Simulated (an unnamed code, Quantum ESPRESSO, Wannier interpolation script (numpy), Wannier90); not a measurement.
# Spin Hall response of Os, part 2 of 3

Aim: the intrinsic spin Hall conductivity of Os and its change with filling.

Quantum ESPRESSO and Wannier90; PBE, plane waves, spinors with spin–orbit coupling; Wannier interpolation.

So far. Step 2 (SCF on spinors): The run, held to time reversal, converged; its Fermi energy lies at 26.47 eV on this program's zero.

## (7) Check of the interpolation

Level of this step: PBE plane-wave DFT on spinors with spin-orbit coupling, PseudoDojo norm-conserving fully relativistic potentials; Wannier interpolation (Wannier90).

Before any sum the model is held against the path.

File w.win:

```
(the same file with)
geninterp = true
```

Started as:

```bash
OMP_NUM_THREADS=1 postw90.x w > geninterp.out
```

Output:

```text
[excerpt: banners, tables of k-points and intermediate centres left out]
                                    SYSTEM
                                    ------
                              Lattice Vectors (Ang)
                    a_1     2.734100   0.000000   0.000000
                    a_2    -1.367050   2.367800   0.000000
                    a_3     0.000000   0.000000   4.319700
                   Unit Cell Volume:      27.96488  (Ang^3)
                        Reciprocal-Space Vectors (Ang^-1)
                    b_1     2.298082   1.326798  -0.000000
                    b_2     0.000000   2.653596   0.000000
                    b_3     0.000000  -0.000000   1.454542
 *----------------------------------------------------------------------------*
 |   Site       Fractional Coordinate          Cartesian Coordinate (Ang)     |
 +----------------------------------------------------------------------------+
 | os   1   0.33333   0.66667   0.25000   |   -0.00000   1.57853   1.07993    |
 | os   2   0.66667   0.33333   0.75000   |    1.36705   0.78927   3.23977    |
 *----------------------------------------------------------------------------*
 *-------------------------------- POSTW90 -----------------------------------*
 |  Number of Wannier Functions               :                36             |
 |  Number of electrons per state             :                 1             |
 |  Scissor shift applied to conduction bands :             0.000             |
 |  Number of valence bands                   :       not defined             |
 |  Fermi energy (eV)                         :             0.000             |
 |  Output verbosity (1=low, 5=high)          :                 1             |
 |  Timing Level (1=low, 5=high)              :                 1             |
[... cut ...]
 *----------------------------------------------------------------------------*
 *----------------------------------------------------------------------------*
 *------------------------Generic Band Interpolation--------------------------*
 |  Compute Properties at given k-points      :                 T             |
 |  Calculate band gradients                  :                 F             |
 |  Write data into a single file             :                 T             |
 *----------------------------------------------------------------------------*
 *---------------------------------- K-MESH ----------------------------------*
 +----------------------------------------------------------------------------+
 |                    Distance to Nearest-Neighbour Shells                    |
 |                    ------------------------------------                    |
 |          Shell             Distance (Ang^-1)          Multiplicity         |
 |          -----             -----------------          ------------         |
 +----------------------------------------------------------------------------+
 | The b-vectors are chosen automatically                                     |
 | The following shells are used:                       1,  2                 |
 +----------------------------------------------------------------------------+
 |                        Shell   # Nearest-Neighbours                        |
 |                        -----   --------------------                        |
 |                          1               6                                 |
 |                          2               2                                 |
 +----------------------------------------------------------------------------+
 | Completeness relation is fully satisfied [Eq. (B1), PRB 56, 12847 (1997)]  |
 +----------------------------------------------------------------------------+
 |                  b_k Vectors (Ang^-1) and Weights (Ang^2)                  |
 |                  ----------------------------------------                  |
 |            No.         b_k(x)      b_k(y)      b_k(z)        w_b           |
 |            ---        --------------------------------     --------        |
 +----------------------------------------------------------------------------+
 |                           b_k Directions (Ang^-1)                          |
 |                           -----------------------                          |
 |            No.           x           y           z                         |
 |            ---        --------------------------------                     |
 +----------------------------------------------------------------------------+
 Reading restart information from file w.chk :
 written on   at 20:26:11 ... done
 *---------------------------------------------------------------------------*
 |                      Generic Band Interpolation routines                  |
 *---------------------------------------------------------------------------*
 |                                All done.                                  |
 *---------------------------------------------------------------------------*
 *===========================================================================*
 *===========================================================================*
 All done: postw90 exiting
```

Wannier model against the run's bands. Electronic bands along the path, in eV, zero at the Fermi level; # counts the bands kept:

```
  point    #11    #12    #13    #14    #15    #16    #17    #18
      Γ  -1.99  -1.99  -1.73  -1.73  -1.37  -1.37  -0.31  -0.31
halfway  -2.19  -2.19  -1.20  -1.20  -0.79  -0.79  -0.35  -0.35
      M  -2.00  -2.00   1.91   1.91   2.21   2.21   2.76   2.76
halfway  -1.86  -1.86   1.41   1.41   1.95   1.95   2.24   2.24
      K  -1.48  -1.48   1.10   1.10   1.57   1.57   1.92   1.92
halfway  -2.09  -2.09  -1.04  -1.04  -0.19  -0.19   0.73   0.73
      Γ  -1.99  -1.99  -1.73  -1.73  -1.37  -1.37  -0.31  -0.31
halfway  -2.56  -2.56  -1.94  -1.94  -0.80  -0.80  -0.56  -0.56
      A  -3.11  -3.11  -3.11  -3.11   0.68   0.68   0.68   0.68
halfway  -1.98  -1.98  -1.98  -1.98   0.70   0.70   0.70   0.70
      L  -0.39  -0.39  -0.39  -0.39   2.19   2.19   2.19   2.19
```

The same for DFT:

```
point    #11    #12    #13    #14    #15    #16    #17    #18
    Γ  -1.99  -1.99  -1.73  -1.73  -1.37  -1.37  -0.31  -0.31
    M  -2.00  -2.00   1.91   1.91   2.21   2.21   2.76   2.76
    K  -1.48  -1.48   1.10   1.10   1.57   1.57   1.92   1.92
    Γ  -1.99  -1.99  -1.73  -1.73  -1.37  -1.37  -0.31  -0.31
    A  -3.09  -3.09  -3.09  -3.09   0.68   0.68   0.68   0.68
    L  -0.39  -0.39  -0.39  -0.39   2.18   2.18   2.18   2.18
```

This step gave:

```
miss along the path near the Fermi energy, r.m.s.  : 0.0229 eV
miss along the path near the Fermi energy, largest : 0.2268 eV
```

## (8) Interpolation on dense meshes

Now the model is summed over the zone. Several meshes show the convergence; the finer ones use the symmetry of the state to skip equivalent points.

A script takes Wannier90's subspace and gauge as they are, with no iterations of its own, and reads the exact spin matrices. Pairs of states closer than 0.02 eV are damped in the spin and orbital sums (the key broadening serves the optics alone). Meshes are rounded to multiples of the Wannier mesh, and the results are averaged over the point group, which imposes its zeros and equalities. 

File berry.in:

```
seed = w
model = wannier90
reduce_mesh = true
fermi_energy = 26.47243
temperature = 100
threads = 2
electrons = 16
meshes = 24 24 12  54 54 27  78 78 39
outer_window = 15.13 70.27
frozen_window = 15.13 29.47
broadening = 0.2
```

Started as:

```bash
python berry.py berry.in
```

Output:

```text
Wannier interpolation of Berry-phase quantities

 bands 74, functions 36, k-points 108 (6 6 3), neighbours 8
 states in the outer window: 68 to 72; frozen: 20 to 24
 subspace: Omega_I = 30.4675 A^2 [...]; least singular value of the projections 6.36e-02; [...]; share on the trial orbitals 0.9862
 total spread 52.2193 A^2
   n      centre (A)                     spread (A^2)
   1    0.0000    1.5785    1.0799     1.9933
   2    0.0000    1.5785    1.0799     1.9933
   3    0.0000    1.5785    1.0799     2.1710
   4    0.0000    1.5785    1.0799     2.1710
   5    0.0000    1.6123    1.0799     2.1720
   6    0.0000    1.6123    1.0799     2.1720
[...]
sums are averaged over 48 operations of the point group (24 with time reversal)
 Fermi level of the model for 16 electrons at 100 K: 26.3492 eV (-123 meV from the typed one)
 model ready after 7 s

 anomalous Hall conductivity at the Fermi level (S/cm)
   mesh            T = 0: yz          zx          xy    |  T: yz          zx          xy       seconds   points summed
   24   24   12          0.0         0.0         0.0  |         0.0         0.0         0.0       8.7      6912
   54   54   27          0.0         0.0         0.0  |         0.0         0.0         0.0       8.2      6480
   78   78   39          0.0         0.0         0.0  |         0.0         0.0         0.0      20.0     15876
 mesh 24 24 12: spin Hall z:xy x:yz y:zx     -58.4    -231.8    -108.2; orbital    5373.7    6406.1    5410.6; Nernst   0.000   0.000   0.000
 mesh 54 54 27: spin Hall z:xy x:yz y:zx     -48.6    -218.2     -89.8; orbital    5436.9    6395.1    5310.0; Nernst   0.000   0.000   0.000
 mesh 78 78 39: spin Hall z:xy x:yz y:zx     -64.8    -221.8     -98.7; orbital    5427.7    6404.4    5347.2; Nernst   0.000   0.000   0.000
 largest part removed by the averaging on the shifted mesh 24 24 12 (noise of model and mesh): ahc 0, shc 17, ohc 52

 at the Fermi level, T = 100 K: states below 15.991, density of states 1.088 /eV a cell
[...]
plasma energies xx yy zz (eV):    7.745    7.745    7.605
[...]
spin Hall conductivity ((hbar/e) S/cm); rows current, columns field
   x         0.0        0.0        0.0
             0.0        0.0     -221.8
             0.0       98.7        0.0
   y         0.0        0.0      221.8
             0.0        0.0        0.0
           -98.7        0.0        0.0
   z         0.0      -64.8        0.0
            64.8        0.0        0.0
             0.0        0.0        0.0
 orbital (atom-centred) Hall conductivity ((hbar/e) S/cm); rows current, columns field
   x         0.0        0.0        0.0
             0.0        0.0     6404.4
             0.0    -5347.2        0.0
   y         0.0        0.0    -6404.4
             0.0        0.0        0.0
          5347.2        0.0        0.0
   z         0.0     5427.7        0.0
         -5427.7        0.0        0.0
             0.0        0.0        0.0
[...]
done after 44 s
```

It took 44 s on 2 threads; peak memory 0.49 GiB; 86 s of CPU time.

Counting electrons on the dense mesh moves the Fermi energy by -123 meV from the typed one; the mesh and smearing of the self-consistent run and the miss of the model all enter. All sums of the script use the moved value.

The model follows the run's bands within 1.5 eV of the Fermi energy to 23 meV r.m.s. and 227 meV at worst, inside the 50 and 400 meV that were set as limits.

On the meshes from coarse to fine the spin Hall component z:xy at 100 K reads -58, -49 and -65 (hbar/e) S/cm. The last step changes it by about 25 %, so the sum is not converged.

T = 100 K, mesh [78, 78, 39]. The spin Hall conductivity by shift of the Fermi energy, zero at the neutral filling; values in (hbar/e) S/cm:

```
shift of the Fermi energy (eV)   z:xy   x:yz   y:zx
                         -1.50   -285   -305   -353
                         -1.40   -213   -191   -309
                         -1.30  -58.7  -53.7   -246
                         -1.20     79   44.7   -196
                         -1.10    101   65.8    -35
                         -1.00  -14.7   79.3   52.5
                         -0.90   -150  -18.3   18.6
                         -0.80   -248   -226   -123
                         -0.65   -306   -295   -167
                         -0.55   -303   -319   -185
                         -0.45   -278   -328   -142
                         -0.35   -245   -338   -156
                         -0.25   -200   -291   -165
                         -0.15   -142   -237   -110
                         -0.05  -94.9   -221   -143
                          0.00  -64.8   -222  -98.7
                          0.05  -37.5   -215   -110
                          0.15   17.6   -218  -88.7
                          0.25   70.3   -202   -110
                          0.35    145   -136      4
                          0.45    247   -0.7   92.1
                          0.55    331    267    180
                          0.65    365    267    278
                          0.80    426   75.1    353
                          0.90    464   66.4    461
                          1.00    548    108    622
                          1.10    545    -26    557
                          1.20    476   -206    486
                          1.30    346   -262    539
                          1.40    312   33.3    651
                          1.50    305    169    688
```

Lorentzian half width 0.2 eV; sound only where both levels lie in the frozen window. Interband conductivity against photon energy:

```
photon energy (eV)  Re xx = Re yy (S/cm)  Re zz (S/cm)
             0.000                  1276          1609
             0.200                  1500          1854
             0.400                  1986          2514
             0.600                  2255          3370
             0.800                  2407          4305
             1.000                  2500          5971
             1.200                  2593          7759
             1.400                  2752          7691
             1.600                  3136          6327
             1.800                  3898          5518
             2.000                  5245          5619
             2.200                  7698          6776
             2.400                 11592          8829
             2.600                 15233         11371
             2.800                 17347         13346
             3.000                 17182         13081
             3.200                 15681         11542
             3.400                 14477         10429
             3.600                 13793         10066
             3.800                 13624         10002
             4.000                 13934         10207
             4.200                 14651         10765
             4.400                 14448         11283
             4.600                 13176         11614
             4.800                 11706         11907
             5.000                 10636         12321
             5.200                  9750         12326
             5.400                  8764         11195
             5.600                  7971          9456
             5.800                  7654          8068
             6.000                  7427          7201
```

(Continued in part 3 of 3.)

[Logs and program files are shortened in this print: banners, set-up blocks, solver, clock and traceback lines can be left out without a mark of their own.]

[Logs are printed without paths, hosts, clocks, repeated set-up lines and the standing remarks that a program may print on its own settings, such as how far it seeks lower states.]

[Hosts, paths, dates, database ids (printed as entryN), source tags and the programs' standing remarks are cut or masked in the printed files.]

[Where a cell is said to come from a database of computed structures, the database is the Materials Project.]

[Lattice constants of own cells that a recipe calls measured were typed without a cited source.]

[This study's Quantum ESPRESSO runs used version 7.5.]
